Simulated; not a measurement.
# AlN (P6_3mc): Pt_Al, q = 0, part 2 of 2

Aim: the structure, spin and electronic states of Pt_Al in AlN (P6_3mc) with charge 0. The model is a cell of 72 host atoms with 1 Al taken out and 1 Pt put in.

Plane-wave PAW DFT, r2SCAN; relaxation and single points of a defect supercell.

So far: Set-up; Relaxing the atoms, r2SCAN.

### 3. Single point

Level of this step: plane-wave PAW DFT, r2SCAN; single point of a neutral defect supercell on the structure relaxed with r2SCAN; PAW set soft_1.

The relaxed structure is kept and the sampling changed to a 2×2×2 shifted mesh. This run also reports how far each state near the gap is spread, and the spin density at the nuclei.

The sampling is now a 2×2×2 shifted mesh.

q0_M1.point/input.yaml reads:

```yaml
crystal:
  checkpoint: "../q0_M1.relax.run"
  host: checkpoint
basis:
  ecutwfc: 500
  xc_grid: 2
hamiltonian:
  xc: r2scan
  pseudopotentials: { kind: paw, paw: { folder: soft_1 } }
kpoints:
  mp_grid: { grid: [2, 2, 2], shift: [0.5, 0.5, 0.5] }
magnetization:
  spin_polarized: true
  initial_magnetization: 1
  spin_locking: { lock_magnetization: hard }
scf:
  occupations: { method: fermi_dirac, width: 0.01 }
  max_iter: 100
output:
  forces: true
  eigenvalues: true
  charged_corrections:
    epsilon: [4.49, 4.49, 4.72]
    static_epsilon: [8.15, 8.15, 9.65]
    defect_position: [0.444444, 0.555556, 0.499602]
  eigenstates: { localisation: true }
  populations: true
  efg: {}
checkpoint:
  read: "../q0_M1.relax.run"
  write: "../q0_M1.point.run"
  compress: false
  write_wavefunctions: false
  write_every: 100000
```

Launch:

```
dft run input.yaml --threads 4 --pin off --max-ram 7536MiB --backend cpu --events-out ev --progress --plain --runs-dir out
```

Numbers of over 12 decimals in the logs are rounded to 6 here.

Output:

```text
[...]
crystal.checkpoint: the structure is that of <dir>, a `relax` run, at its step 7: its result, under r2scan at a charge of 0 e; 72 atoms read, 0 with a starting moment; crystal.structure_sha256 for this input is
Pt: output.efg is read without spin–orbit coupling, which moves field gradients at and beside such atoms by some per cent and up to a factor of two; PAW files take it under magnetization.noncollinear and magnetization.spin_orbit
[...]
Crystal: 72 atoms, lattice volume = 748.907 Å³
Basis set: ecut = 500 eV, 18913 PW (Γ), exchange–correlation on 144×144×150 points (8 copies of the dense FFT grid, shifted against one another)
Bands: 224, of which v1, the nominal top of the filled ones, is band 152 counted from 1 (151 counted from 0)
Symmetry: 1 space group operations
[...]
k-points: 4 of 8 (time reversal used)
[...]
Stability of the state it starts from, as read at its close in the collinear treatment: not read, because the mixer in use, unlike msr1, does not test its closes by its own steps (another_mixer); its run was given moments
Starting moments: Σ|m| = 1 μB on 72 of 72 sites; this step starts from the density that it was given
[...]
SCF iter  12: F=-45415.229184 eV  HF=-45415.229184 eV  |F-HF|=4.95e-10  |Δ(HF+E_count)|=   7.25e-9  Δρ=4.73e-7 (↑4.73e-7 ↓4.40e-7)  dr2=2.10e-9  dr2_τ=6.33e-11  dr2_m=4.72e-10  M=1.000 μB ∫|m|=2.274 μB  ethr=1.77e-12  ⟨swp⟩=3.1  Hψ=4355  notcnv=0
SCF 1 converged in 12 iterations: F = -45415.229184 eV  dr2 = 2.10e-9
[...]
this state was not tested for a lower state beside it, because the mixer in use, unlike msr1, does not test its closes by its own steps (another_mixer; see scf.mixing.algorithm and scf.lower_state_search)
SCF converged after 12 iterations
Magnetization: 1.0000 μB (152.0000 up, 151.0000 down)
Absolute magnetization: 2.3173 μB (∫|ρ↑−ρ↓|, with the PAW one-centre terms)
[...]
Per-site moments (μB) at R_I (Å): [(4.191734452432588e-5, 0.776522), (0.00199298, 0.759696), (0.00169179, 0.777007), [... 69 left out ...]
Free energy (F): -45415.229184 eV
[...]
Internal energy: -45415.229184 eV  (E = F + TS)
E sigma→0 (E₀):  -45415.229184 eV
Fermi energy:    8.990847 (↑ 8.975684, ↓ 9.091998) eV
[...]
--- Forces (eV/Å), atoms counted from 1 ---
  atom   1  Al     0.03114619    -0.01545256    -0.03721052
  atom   2  Al     0.06613523    -0.03001233     0.05868650
  [... 6 atoms left out ...]
  atom   9  Al     0.02712443     0.00004803    -0.03517560
  [... 1 atom left out ...]
  atom  11  N     -0.09035705     0.12022254    -0.09632006
  [... 14 atoms left out ...]
  atom  26  Al     0.00344093     0.02334096    -0.01357157
  [... 7 atoms left out ...]
  atom  34  Pt     0.09001603     0.02285363    -0.02458080
  atom  35  N      0.07982963    -0.02574597     0.04981217
  atom  36  N     -0.04396168     0.02943821     0.00008872
  atom  37  Al    -0.01557105     0.01306160    -0.00870596
  [... 2 atoms left out ...]
  atom  40  N      0.01412071    -0.02902906     0.16835015
  [... 2 atoms left out ...]
  atom  43  N     -0.12405570    -0.06284843    -0.11035252
  [... 1 atom left out ...]
  atom  45  Al     0.02023377    -0.06667050    -0.00775377
  [... 27 atoms left out ...]
  max |Σ_I F_I| component: 9.44e-3 eV/Å
--- PAW observables at the nuclei: V_zz in 10²¹ V/m², potentials from the cell's mean, atoms counted from 1 ---
  [... 16 lines on atoms farther from the defect left out ...]
  atom   9  Al V_zz =    +0.796959   η = 0.2849   by run symmetry: allowed
            electrostatic potential = -1231.263412 V   contact ρ = 10108.224806 e/Å³   contact ρ_s (e/Å³): all electrons +0.105389, valence +0.102425
  [... 2 lines on atoms farther from the defect left out ...]
  atom  11  N  V_zz =    +4.892271   η = 0.0622   by run symmetry: allowed
[...]
atom  26  Al V_zz =    -0.749697   η = 0.5492   by run symmetry: allowed
[...]
atom  34  Pt V_zz =   +16.472116   η = 0.2872   by run symmetry: allowed
[...]
atom  35  N  V_zz =    +5.008765   η = 0.1096   by run symmetry: allowed
[...]
atom  36  N  V_zz =    +0.336521   η = 0.3592   by run symmetry: allowed
[...]
atom  37  Al V_zz =    +0.955809   η = 0.2945   by run symmetry: allowed
[...]
atom  40  N  V_zz =    +6.109161   η = 0.0055   by run symmetry: allowed
[...]
atom  43  N  V_zz =    +4.855177   η = 0.1331   by run symmetry: allowed
[...]
atom  45  Al V_zz =    +0.967073   η = 0.2290   by run symmetry: allowed
[...]
--- Band table (eV; the first three rows and the last of 8) ---
[...]
[... further k-points left out ...]
--- Löwdin populations: 72 sites ---
  site symbol       q [e]    m [muB]
     0     Al      1.8620     0.0001
     1     Al      1.8835     0.0049
  [... 6 atoms left out ...]
     8     Al      1.8788    -0.0026
  [... 1 atom left out ...]
    10      N      5.9803    -0.2350
  [... 14 atoms left out ...]
    25     Al      1.8842     0.0060
  [... 7 atoms left out ...]
    33     Pt     16.9410     0.4508
    34      N      5.9800     0.2822
    35      N      6.0624     0.0144
    36     Al      1.8778    -0.0000
  [... 2 atoms left out ...]
    39      N      5.9427     0.1285
  [... 2 atoms left out ...]
    42      N      5.9838     0.2569
  [... 1 atom left out ...]
    44     Al      1.8787    -0.0004
  [... 27 atoms left out ...]
  spilling = 0.008298 (of n_electrons = 303.000000)
```

It took 3.8 min on 4 threads of Arm Neoverse V1, shared host; peak memory 4.7 GiB; 14 min of CPU time.

Under r2SCAN at a 2×2×2 shifted mesh the largest force component on this structure is 0.17 eV/Å, so it isn't at rest in these settings.

States next to the filling edge at the first k-point, on the run's own zero (eigenstates.tsv). The participation number counts the atoms that a state is spread over, of 72; bands count from 0.

```csv
spin,band,energy (eV),occupation,participation,largest share on,share
down,145,6.782,1.00,38.1,N36,0.06
down,146,6.833,1.00,37.8,N27,0.05
down,147,6.929,1.00,44.1,N56,0.04
down,148,7.495,1.00,4.4,Pt34,0.44
down,149,7.553,1.00,4.8,Pt34,0.43
down,150,8.486,1.00,4.3,Pt34,0.42
down,151,9.521,0.00,4.2,Pt34,0.44
down,152,9.599,0.00,4.1,Pt34,0.45
down,153,13.176,0.00,52.9,Pt34,0.06
down,154,13.236,0.00,65.2,N43,0.02
down,155,13.271,0.00,63.8,Al38,0.03
up,146,6.825,1.00,37.7,N27,0.05
up,147,6.914,1.00,42.9,N51,0.04
up,148,7.359,1.00,5.0,Pt34,0.41
up,149,7.455,1.00,5.0,Pt34,0.41
up,150,8.382,1.00,4.7,Pt34,0.39
up,151,8.567,1.00,5.0,Pt34,0.39
up,152,9.316,0.00,4.2,Pt34,0.44
up,153,13.069,0.00,31.7,Pt34,0.11
up,154,13.218,0.00,66.5,Al61,0.03
up,155,13.270,0.00,63.0,Al38,0.03
up,156,13.472,0.00,62.3,Al18,0.03
```

Under r2SCAN at the first k-point of a 2×2×2 shifted mesh, the highest filled state is spin up, spread over 5 of 72 atoms, and the lowest empty one, 0.75 eV above it, is spin up, spread over 4 of 72 atoms.

Löwdin populations of the atoms near the centre, and their excess over far atoms of the same element, which can also hold differences between inequivalent host sites (the log counts sites from 0):

```csv
atom,distance from the centre (Å),electrons,excess
Pt34,0.05,16.941,-
N35,2.07,5.980,-0.090
N11,2.09,5.980,-0.090
N40,2.10,5.943,-0.127
N43,2.11,5.984,-0.086
N36,3.07,6.062,-0.008
Al37,3.10,1.878,0.015
Al9,3.11,1.879,0.016
```

The largest moments in the atoms' spheres: Pt34 0.35, N35 0.17, N43 0.15, N11 -0.13, N40 0.08, N27 0.02 μB.

From the caveats of place-levels on the r2SCAN run of this state at a 2×2×2 shifted mesh, each cut to its opening words:

- charge 0 (1 μB): flagged: stability check not made

### 4. Results

| Property | Result |
| --- | --- |
| charge | 0 |
| total moment | 1.00 μB, locked in the input |
| energy gained in the first finished relaxation of this state as set up | 3.68 eV, from the randomly displaced start |
| largest displacement from the ideal sites | 0.22 Å |
| neighbours of Pt34 | N 2.06, N 2.10, N 2.10, N 2.12, Al 3.06, Al 3.09, Al 3.09, Al 3.09, Al 3.11, N 3.11, Al 3.13, Al 3.14, Al 3.14, Al 3.14 Å |
| move of Pt34 off its site | 0.05 Å |
| highest filled state at the first k-point | spin up, spread over 5 of 72 atoms |
| lowest empty state at the first k-point | 0.75 eV above it, spin up, spread over 4 of 72 atoms |
| largest moment in an atom's sphere | 0.35 μB on Pt34 |

**Reading.** At charge 0 the cell relaxes by 3.68 eV from its start (a figure that depends in part on that start) in its first finished relaxation; after the last one (r2SCAN) atoms stand up to 0.22 Å from the ideal sites; at the first k-point the highest filled state is spread over 5 of 72 atoms and the lowest empty one lies 0.75 eV above it. place-levels (r2SCAN) holds charge 0 at 1 μB, and puts (+1/0) at 1.38 eV and (0/−1) at 2.25 eV above the valence top, with a gap of 4.88 eV. The energy fell by 3.681 eV from the randomly displaced start; against the sites as typed, N43 ends farthest off, by 0.22 Å, once the mean shift is taken out. Keep in mind: r2SCAN makes the gap too small and tends to spread out bound carriers; spin–orbit coupling, which can matter with heavy atoms, is left out; force components of up to 0.17 eV/Å remain in a run at the final settings.

[Logs are printed without paths, hosts, clocks, repeated set-up lines and the standing remarks that a program may print on its own settings, such as how far it seeks lower states.]

[Hosts, paths, dates, database ids (printed as entryN), source tags and the programs' standing remarks are cut or masked in the printed files.]

[A defect's name tells the site on which it was built; relaxed atoms can leave that site.]

[For some hosts the program warned that the k-mesh of the response run may be too coarse for force constants and the static dielectric constant; such warnings are not shown here.]
